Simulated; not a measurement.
## The substitutional impurity P_C in Rb2PtC2 (P-3m1) at charge +1

One charge state (+1) of a substitutional impurity in Rb2PtC2 (P-3m1), run in a cell of 40 host atoms with 1 C taken out and 1 P put in.

Calculated with an electronic-structure code; plane-wave PAW DFT, PBEsol; relaxation and single points of a defect supercell at fixed charge in a uniform background.

Most raw output is cut from this account.

### 1. The structure

The cell holds 40 atoms: 16 Rb, 8 Pt, 15 C and 1 P. Its edges and angles: a = 10.682 Å, b = 10.682 Å, c = 10.394 Å, α = 90.0°, β = 90.0°, γ = 120.0°. It derives from Rb2PtC2 (space group P-3m1). Nearest the centre at fractional (0.500, 0.500, 0.689): P40 at 0.00 Å, C39 at 1.27 Å, Pt38 at 1.96 Å, Rb26 at 3.13 Å, Rb36 at 3.13 Å, Rb6 at 3.13 Å, Pt33 at 3.24 Å, Rb17 at 3.57 Å. The cell carries charge +1.

Coordinates:

```xyz
40
Lattice="10.6823 0.0000 0.0000 -5.3412 9.2512 0.0000 0.0000 0.0000 10.3936" Properties=species:S:1:pos:R:3 pbc="T T T"
Rb    0.0000    3.0837    1.4291
Rb    2.6706    1.5419    3.7677
Pt    0.0000    0.0000    0.0000
C     0.0000    0.0000    3.2353
C     0.0000    0.0000    1.9615
Rb    0.0000    3.0837    6.6259
Rb    2.6706    1.5419    8.9645
Pt    0.0000    0.0000    5.1968
C     0.0000    0.0000    8.4321
C     0.0000    0.0000    7.1583
Rb   -2.6706    7.7093    1.4291
Rb    0.0000    6.1674    3.7677
Pt   -2.6706    4.6256    0.0000
C    -2.6706    4.6256    3.2353
C    -2.6706    4.6256    1.9615
Rb   -2.6706    7.7093    6.6259
Rb    0.0000    6.1674    8.9645
Pt   -2.6706    4.6256    5.1968
C    -2.6706    4.6256    8.4321
C    -2.6706    4.6256    7.1583
Rb    5.3412    3.0837    1.4291
Rb    8.0117    1.5419    3.7677
Pt    5.3412    0.0000    0.0000
C     5.3412    0.0000    3.2353
C     5.3412    0.0000    1.9615
Rb    5.3412    3.0837    6.6259
Rb    8.0117    1.5419    8.9645
Pt    5.3412    0.0000    5.1968
C     5.3412    0.0000    8.4321
C     5.3412    0.0000    7.1583
Rb    2.6706    7.7093    1.4291
Rb    5.3412    6.1674    3.7677
Pt    2.6706    4.6256    0.0000
C     2.6706    4.6256    3.2353
C     2.6706    4.6256    1.9615
Rb    2.6706    7.7093    6.6259
Rb    5.3412    6.1674    8.9645
Pt    2.6706    4.6256    5.1968
C     2.6706    4.6256    8.4321
P     2.6706    4.6256    7.1583
```

Known beforehand: the electronic dielectric constant, (3.53, 3.53, 15.04), and the static one, (6.22, 6.22, 25.74), computed on the host (DFPT, PBEsol).

The cell's shortest repeat is 10.4 Å.

### 2. Relaxing the atoms, PBEsol

The atoms start from small random displacements, which break the site symmetry. Forces are taken at one point at (¼, ¼, ¼). The cell holds 1 electron fewer than the neutral one, with a uniform background that keeps it neutral on the whole.

The input, qp1.relax/input.yaml:

```yaml
crystal:
  lattice:
    - [5.34116339, 3.0e-08, 0.0]
    - [-2.67058172, 4.62558317, 0.0]
    - [0.0, 0.0, 5.19680481]
  atoms:
    - { symbol: Rb, position: [0.33333333, 0.66666667, 0.27499644] }
    - { symbol: Rb, position: [0.66666667, 0.33333333, 0.72500356] }
    - { symbol: Pt, position: [0.0, 0.0, 0.0] }
    - { symbol: C, position: [0.0, 0.0, 0.62256141] }
    - { symbol: C, position: [0.0, 0.0, 0.37743859] }
  supercell: [2, 2, 2]
  defects: [{ substitution: { at: 39, symbol: P } }]
total_charge: 1
basis:
  ecutwfc: 420
  xc_grid: 2
hamiltonian:
  xc: pbesol
kpoints:
  mp_grid: { grid: [1, 1, 1], shift: [0.25, 0.25, 0.25] }
scf:
  occupations: { method: fixed }
  max_iter: 100
output:
  forces: true
  charged_corrections: { epsilon: [3.53, 3.53, 15.04], static_epsilon: [6.22, 6.22, 25.74] }
relax:
  f_tol: 0.02
  max_steps: 80
  random_displacement: { seed: 1797 }
checkpoint:
  write: "../qp1.relax.run"
  compress: false
  write_wavefunctions: true
  write_every: 100000
```

Run with:

```console
dft run input.yaml --threads 2 --pin off --max-ram 3768MiB --backend cpu --events-out ev --progress --plain --runs-dir out
```

It took 3.6 min on 2 threads of Arm Neoverse V1, shared host; peak memory 1.5 GiB.

The steps of the relaxation:

```tsv
step	energy less that of the first step (eV)	largest force component (eV/Å)
1	0.0000	13.5093
2	-3.0730	5.9134
3	-3.4742	0.6702
4	-3.4988	0.3533
5	-3.5132	0.4176
6	-3.5652	0.6930
7	-3.5656	0.6828
8	-3.6028	0.0415
9	-3.6028	0.0399
10	-3.6036	0.0302
11	-3.6043	0.0130
12	-3.6043	0.0132
```

The atoms that moved most (Å, from the sites as typed, ahead of the random displacement, the mean shift of all atoms taken out):

```tsv
atom	dx	dy	dz	length
Rb6	-0.400	-0.229	-0.077	0.467
Pt33	0.374	0.140	0.061	0.404
Pt38	-0.318	-0.124	-0.180	0.386
P40	-0.338	-0.147	-0.016	0.369
C39	0.244	0.085	0.178	0.314
Rb37	0.231	0.132	-0.045	0.270
C35	0.202	0.081	-0.017	0.219
Rb12	-0.174	0.096	-0.038	0.202
```

The relaxed structure:

```xyz
40
Lattice="10.6823 0.0000 0.0000 -5.3412 9.2512 0.0000 0.0000 0.0000 10.3936" Properties=species:S:1:pos:R:3 pbc="T T T"
Rb    0.0807    3.1149    1.4304
Rb    2.6710    1.3876    3.7329
Pt    0.0108    0.0608   -0.0283
C    -0.0030   -0.0409    3.2062
C     0.0105    0.0301    1.9305
Rb   -0.3973    2.8467    6.5378
Rb    2.6907    1.4889    9.0064
Pt    0.0006   -0.0960    5.1643
C     0.0050    0.0211    8.4026
C     0.0148   -0.0692    7.1282
Rb   -2.7105    7.6888    1.3943
Rb   -0.1713    6.2553    3.7191
Pt   -2.5910    4.6004   -0.0160
C    -2.7070    4.6222    3.2178
C    -2.6235    4.6114    1.9428
Rb   -2.6219    7.7241    6.5950
Rb   -0.0080    6.1817    9.0269
Pt   -2.7601    4.6488    5.1762
C    -2.6360    4.6100    8.4146
C    -2.7213    4.6527    7.1403
Rb    5.4995    3.0066    1.4774
Rb    8.0376    1.5395    3.7035
Pt    5.3277   -0.0323    0.0123
C     5.3668    0.0126    3.2476
C     5.3332   -0.0240    1.9711
Rb    5.4010    3.0373    6.6494
Rb    7.9861    1.5222    9.0754
Pt    5.3739    0.0267    5.2063
C     5.3436   -0.0136    8.4449
C     5.3573    0.0100    7.1676
Rb    2.6966    7.8156    1.4568
Rb    5.3095    6.1382    3.7193
Pt    3.0472    4.7572    0.0504
C     2.5478    4.5765    3.1444
C     2.8754    4.6986    1.9340
Rb    2.6640    7.8146    6.6256
Rb    5.5753    6.2915    8.9084
Pt    2.3548    4.4933    5.0057
C     2.9171    4.7028    8.5996
P     2.3350    4.4706    7.1314
```

The largest force component ends at 0.0132 eV/Å, within the tolerance of 0.02 eV/Å. The energy fell by 3.60 eV, counted from the randomly displaced start.

Neighbours of P40 at the end:

```tsv
atom	distance (Å)
C39	1.596
Pt38	2.126
Rb6	3.233
Rb36	3.398
Pt33	3.400
Rb26	3.419
Rb17	3.466
Rb7	3.540
```

### 3. Levels and charges at this geometry

This run also reports how far each state near the gap is spread.

The input, qp1.point/input.yaml:

```yaml
crystal:
  checkpoint: "../qp1.relax.run"
  host: checkpoint
total_charge: 1
basis:
  ecutwfc: 420
  xc_grid: 2
hamiltonian:
  xc: pbesol
kpoints:
  mp_grid: { grid: [1, 1, 1], shift: [0.25, 0.25, 0.25] }
scf:
  occupations: { method: fixed }
  max_iter: 100
output:
  forces: true
  eigenvalues: true
  charged_corrections:
    epsilon: [3.53, 3.53, 15.04]
    static_epsilon: [6.22, 6.22, 25.74]
    defect_position: [0.5, 0.5, 0.688972]
  eigenstates: { localisation: true }
  populations: true
  band_densities: [{ bands: [v1, v1] }, { bands: [c1, c1] }]
  write_density: true
  write_potential: true
  volumetric_format: npy
checkpoint:
  read: "../qp1.relax.run"
  write: "../qp1.point.run"
  compress: false
  write_wavefunctions: false
  write_every: 100000
```

Wall time 21 s (2 threads); peak memory 1.4 GiB; 41 s of CPU time.

From eigenstates.tsv, first k-point; energies on the run's zero. The participation number counts the atoms that a state is spread over, of 40; bands count from 0.

```tsv
spin	band	energy (eV)	occupation	participation	largest share on	share
both	170	5.899	2.00	13.0	Pt3	0.13
both	171	5.929	2.00	15.0	Pt13	0.11
both	172	5.939	2.00	9.6	Pt13	0.18
both	173	5.952	2.00	11.8	Pt23	0.14
both	174	5.970	2.00	14.1	Pt3	0.13
both	175	5.987	2.00	14.1	Pt3	0.14
both	176	7.236	0.00	8.5	C39	0.18
both	177	7.270	0.00	8.7	C39	0.17
both	178	8.173	0.00	29.1	Pt8	0.07
both	179	8.217	0.00	27.9	Pt18	0.06
both	180	8.377	0.00	25.0	Pt28	0.09
```

Under PBEsol at one point at (¼, ¼, ¼), the highest filled state is spread over 14 of 40 atoms, and the lowest empty one, 1.25 eV above it, is spread over 8 of 40 atoms.

Löwdin populations of the atoms near the centre, and their excess over far atoms of the same element, which can also hold differences between inequivalent host sites (the log counts sites from 0):

```tsv
atom	distance from the centre (Å)	electrons	excess
P40	0.37	4.942	-
C39	1.46	4.758	0.179
Pt38	2.18	18.086	-0.017
Rb26	3.20	8.253	0.002
Rb36	3.23	8.255	0.004
Pt33	3.31	17.927	-0.176
Rb6	3.60	8.260	0.009
Rb17	3.62	8.255	0.004
```

Smooth density of the highest filled band in the ac plane at fractional y = 0.500, through the centre, with atoms of Pt and C and P within 0.45 Å of it.

Ten even steps from '0' (0.000 Å⁻³) to '9' (0.062 Å⁻³), each cell a mean:
```
694100000000000000000000000029
033100000000000000000000000024
000000000000000000000000000000
010000000000000000000000000012
242000000000000000000000000134
022000000000000000000000000122
132000000000000000000000000132
341000000000000000000000000123
010000000000000000000000000000
010000000000000000000000000010
561000000000000000000000000263
730000000000000000000000000146
992000000000000000000000000157
141000000000000000000000000132
000000000000000000000000000000
110000000000000000000000000011
331000000000000000000000000134
021000000000000000000000000122
132000000000000000000000000123
231000000000000000000000000024
000000000000000000000000000000
011000000000000000000000000011
273000000000000000000000000148
651000000000000000000000000028
```
Columns run along a (10.7 Å), rows up along c (10.4 Å). Atoms in or near the plane, at fractional coordinates: Pt at (0.01, 0.00), C at (0.00, 0.31), C at (0.00, 0.19), Pt at (0.99, 0.50), C at (0.00, 0.81), C at (0.00, 0.69), Pt at (0.54, 0.00), C at (0.49, 0.30), C at (0.52, 0.19), Pt at (0.46, 0.48), C at (0.53, 0.83), P at (0.46, 0.69).

Smooth density of the lowest empty band in the ac plane at fractional y = 0.500, through the centre, with atoms of Pt and C and P within 0.45 Å of it.

Values in Å⁻³, 13 rows by 16 columns, each cell a mean:
```
0.00 0.00 0.00 0.00 0.00 0.01 0.01 0.03 0.07 0.07 0.01 0.01 0.00 0.00 0.00 0.00
0.00 0.00 0.00 0.00 0.00 0.00 0.02 0.10 0.07 0.06 0.02 0.01 0.00 0.00 0.00 0.00
0.00 0.00 0.00 0.00 0.00 0.01 0.01 0.09 0.13 0.15 0.03 0.01 0.00 0.00 0.00 0.00
0.00 0.00 0.00 0.00 0.01 0.04 0.08 0.02 0.01 0.01 0.00 0.00 0.00 0.00 0.00 0.00
0.00 0.00 0.00 0.00 0.01 0.04 0.07 0.02 0.06 0.02 0.00 0.00 0.00 0.00 0.00 0.00
0.00 0.00 0.00 0.00 0.01 0.01 0.03 0.03 0.03 0.02 0.01 0.00 0.00 0.00 0.00 0.00
0.00 0.00 0.00 0.00 0.01 0.01 0.03 0.07 0.07 0.02 0.01 0.00 0.00 0.00 0.00 0.00
0.00 0.00 0.00 0.00 0.01 0.01 0.04 0.03 0.06 0.02 0.01 0.00 0.00 0.00 0.00 0.00
0.00 0.00 0.00 0.00 0.00 0.01 0.03 0.05 0.07 0.02 0.00 0.00 0.00 0.00 0.00 0.00
0.00 0.00 0.00 0.00 0.00 0.00 0.02 0.06 0.03 0.02 0.00 0.00 0.00 0.00 0.00 0.00
0.00 0.00 0.00 0.00 0.00 0.00 0.01 0.06 0.06 0.05 0.01 0.00 0.00 0.00 0.00 0.00
0.00 0.00 0.00 0.00 0.00 0.00 0.01 0.04 0.02 0.03 0.02 0.01 0.00 0.00 0.00 0.00
0.00 0.00 0.00 0.00 0.00 0.01 0.01 0.04 0.07 0.06 0.02 0.01 0.00 0.00 0.00 0.00
```
Columns run along a (10.7 Å), rows up along c (10.4 Å). Atoms in or near the plane, at fractional coordinates: Pt at (0.01, 0.00), C at (0.00, 0.31), C at (0.00, 0.19), Pt at (0.99, 0.50), C at (0.00, 0.81), C at (0.00, 0.69), Pt at (0.54, 0.00), C at (0.49, 0.30), C at (0.52, 0.19), Pt at (0.46, 0.48), C at (0.53, 0.83), P at (0.46, 0.69).

Valence density in the ac plane at fractional y = 0.500, through the centre, with atoms of Pt and C and P within 0.45 Å of it. It is the smooth field of the valence electrons, not physical close to the nuclei.

Ten steps, logarithmic in the rise over the least value, from '_' (0 e/Å³) to '@' (11 e/Å³), each cell a mean:
```
@@@@##==..______________::==**%%@@%%**--..__________..--**@@
##**==::..______________..::==****++--::..__________..::==**
++==--::..______________..::==++++==--..____________..::--==
**++--::________________..--++****++--..____________..::==++
**++==::______________..::--++**++==--..____________..::==++
**++--::____________..::--==++++++--::______________..::==**
**++--..____________..::------====--..______________..::==**
**++--..____________..------..----::..______________..--==++
++==--..____________..::--======--::..______________..::==++
++==--..____________..::--======--::..______________..::==++
%%**==::..__________..::==**##**==::..____________..::==**%%
@@%%++--..__________..==##@@@@%%**--..____________..::++%%@@
@@%%++::..__________::==##@@@@@@**--..____________..::++%%@@
##++--::____________..--++##%%##++--..______________::--++##
++==::..____________..::--++++++--::..______________..::==++
**++--..______________..--++**++==::..______________..::==++
**++--..______________..--++****++--..______________..::==**
**++--::______________..--==****++--::______________..::==**
**++==::______________..::==++****==::..____________..::==**
**++==::________________..--++****==--..____________..::==++
++++--::________________..--==++++==::..____________..::--++
++==--::..______________..::==++++==--..____________..::--==
%%##++--..______________..--**%%%%##++--..__________..--++##
@@@@##==::______________::==##@@@@@@**--..__________::==##@@
```
Columns run along a (10.7 Å), rows up along c (10.4 Å). Atoms in or near the plane, at fractional coordinates: Pt at (0.01, 0.00), C at (0.00, 0.31), C at (0.00, 0.19), Pt at (0.99, 0.50), C at (0.00, 0.81), C at (0.00, 0.69), Pt at (0.54, 0.00), C at (0.49, 0.30), C at (0.52, 0.19), Pt at (0.46, 0.48), C at (0.53, 0.83), P at (0.46, 0.69).

### 4. A variation

The first relaxation is repeated from undisplaced atoms, with a change in its input.

The input, qp1.try1/input.yaml:

```yaml
crystal:
  lattice:
    - [5.34116339, 3.0e-08, 0.0]
    - [-2.67058172, 4.62558317, 0.0]
    - [0.0, 0.0, 5.19680481]
  atoms:
    - { symbol: Rb, position: [0.33333333, 0.66666667, 0.27499644] }
    - { symbol: Rb, position: [0.66666667, 0.33333333, 0.72500356] }
    - { symbol: Pt, position: [0.0, 0.0, 0.0] }
    - { symbol: C, position: [0.0, 0.0, 0.62256141] }
    - { symbol: C, position: [0.0, 0.0, 0.37743859] }
  supercell: [2, 2, 2]
  defects: [{ substitution: { at: 39, symbol: P } }]
total_charge: 1
basis:
  ecutwfc: 420
  xc_grid: 2
hamiltonian:
  xc: pbesol
kpoints:
  mp_grid: { grid: [1, 1, 1], shift: [0.25, 0.25, 0.25] }
scf:
  occupations: { method: fermi_dirac, width: 0.01 }
  max_iter: 100
output:
  forces: true
  charged_corrections:
    epsilon: [3.53, 3.53, 15.04]
    static_epsilon: [6.22, 6.22, 25.74]
    defect_position: [0.5, 0.5, 0.688972]
relax:
  f_tol: 0.02
  max_steps: 40
  escape_saddle: false
```

Wall time 8.8 min (2 threads); peak memory 1.4 GiB; 17 min of CPU time.

The change under test: symmetric start. Keys that steer the run, such as step limits, occupations and the start, can differ too, as the input shows.

The steps of the relaxation (22 of 29):

```tsv
step	energy less that of the first step (eV)	largest force component (eV/Å)
1	0.0000	35.2143
2	-3.9728	11.6097
4	-4.7305	0.4013
5	-4.7322	0.3138
6	-4.7331	0.0483
8	-4.7335	0.0154
9	-4.7347	0.1470
10	-4.7361	0.4087
12	-4.8268	0.5757
13	-4.8204	0.6941
14	-4.8400	0.2198
16	-4.8486	0.0327
17	-4.8305	0.9939
18	-4.8498	0.0175
20	-4.8506	0.0560
21	-4.8497	0.1738
22	-4.8513	0.0247
24	-4.8520	0.0986
25	-4.8522	0.1342
26	-4.8523	0.0851
28	-4.8527	0.0083
29	-4.8528	0.0072
```

Relaxation steps 13, 17, 19, 21 were tried and not accepted.

The atoms that moved most (Å):

```tsv
atom	dx	dy	dz	length
Rb6	-0.406	-0.232	-0.076	0.473
Pt33	0.357	0.175	0.061	0.403
Pt38	-0.306	-0.151	-0.179	0.385
P40	-0.334	-0.172	-0.014	0.376
C39	0.229	0.111	0.179	0.311
Rb37	0.234	0.134	-0.044	0.273
C35	0.197	0.099	-0.016	0.221
Rb12	-0.160	0.088	-0.035	0.186
```

Final coordinates:

```xyz
40
Lattice="10.6823 0.0000 0.0000 -5.3412 9.2512 0.0000 0.0000 0.0000 10.3936" Properties=species:S:1:pos:R:3 pbc="T T T"
Rb    0.0801    3.1268    1.4424
Rb    2.6689    1.3791    3.7418
Pt    0.0128    0.0717   -0.0156
C    -0.0079   -0.0326    3.2186
C     0.0111    0.0405    1.9431
Rb   -0.4056    2.8518    6.5497
Rb    2.6879    1.5045    9.0244
Pt   -0.0073   -0.0896    5.1767
C     0.0040    0.0302    8.4152
C     0.0090   -0.0623    7.1408
Rb   -2.7108    7.6914    1.4061
Rb   -0.1604    6.2555    3.7325
Pt   -2.5953    4.6040   -0.0085
C    -2.7073    4.6322    3.2254
C    -2.6265    4.6168    1.9502
Rb   -2.6264    7.7355    6.6050
Rb   -0.0157    6.1941    9.0305
Pt   -2.7602    4.6609    5.1835
C    -2.6404    4.6164    8.4222
C    -2.7236    4.6633    7.1479
Rb    5.4841    3.0254    1.4826
Rb    8.0334    1.5509    3.7127
Pt    5.3210   -0.0174    0.0237
C     5.3669    0.0174    3.2589
C     5.3285   -0.0114    1.9824
Rb    5.4066    3.0390    6.6553
Rb    7.9846    1.5261    9.0858
Pt    5.3767    0.0270    5.2176
C     5.3394   -0.0032    8.4563
C     5.3577    0.0135    7.1789
Rb    2.6926    7.8405    1.4708
Rb    5.3072    6.1480    3.7298
Pt    3.0279    4.8006    0.0615
C     2.5563    4.5726    3.1572
C     2.8676    4.7242    1.9458
Rb    2.6631    7.8076    6.6409
Rb    5.5750    6.3014    8.9204
Pt    2.3651    4.4744    5.0181
C     2.9000    4.7362    8.6109
P     2.3363    4.4531    7.1438
```

With the change (symmetric start) the relaxation ends 0.000 eV below the first, level with it.

From the caveats of place-levels on the PBEsol run of this state at one point at (¼, ¼, ¼), each cut to its opening words:

- charge +1: how wide its charge is, is not read beside other atoms or cores, and a band state would take no correction
- charge +1: the far atoms show a dipole or second moment of the defect's charge, for which the correction takes or leaves out 0.056 eV: further moments aren't read, and [...]

The relaxation ends 121 meV an atom lower, with a largest force component of 0.0072 eV/Å.

### 5. Results

```
charge                                                                 : +1
total moment                                                           : none, the run has no spin polarisation
energy gained in the first finished relaxation of this state as set up : 3.60 eV, from the randomly displaced start
largest displacement from the ideal sites                              : 0.47 Å
neighbours of P40                                                      : C 1.60, Pt 2.13, Rb 3.23, Rb 3.40, Pt 3.40, Rb 3.42, Rb 3.47 Å
correction by place-levels, image charge and alignment (PBEsol)        : 0.28 eV
move of P40 off its site                                               : 0.37 Å
highest filled state at the first k-point                              : spread over 14 of 40 atoms
lowest empty state at the first k-point                                : 1.25 eV above it, spread over 8 of 40 atoms
```

At charge +1 the cell relaxes by 3.60 eV from its start (a figure that depends in part on that start) in its first finished relaxation; after the last one (PBEsol) atoms stand up to 0.47 Å from the ideal sites; at the first k-point the highest filled state is spread over 14 of 40 atoms and the lowest empty one lies 1.25 eV above it. place-levels (PBEsol) holds charge +1 at 0 μB, and puts (+1/0) at 0.65 eV above the valence top, with a gap of 1.07 eV. The energy fell by 3.604 eV from the randomly displaced start; against the sites as typed, Rb6 ends farthest off, by 0.47 Å, once the mean shift is taken out. With the change (symmetric start) the relaxation ends 0.000 eV below the first, level with it. Keep in mind: one k-point off the zone centre stands for the whole zone; PBEsol makes the gap too small and tends to spread out bound carriers; spin–orbit coupling, which can matter with heavy atoms, is left out.

[Logs are printed without paths, hosts, clocks, repeated set-up lines and the standing remarks that a program may print on its own settings, such as how far it seeks lower states.]

[Hosts, paths, dates, database ids (printed as entryN), source tags and the programs' standing remarks are cut or masked in the printed files.]

[A defect's name tells the site on which it was built; relaxed atoms can leave that site.]

[For some hosts the program warned that the k-mesh of the response run may be too coarse for force constants and the static dielectric constant; such warnings are not shown here.]
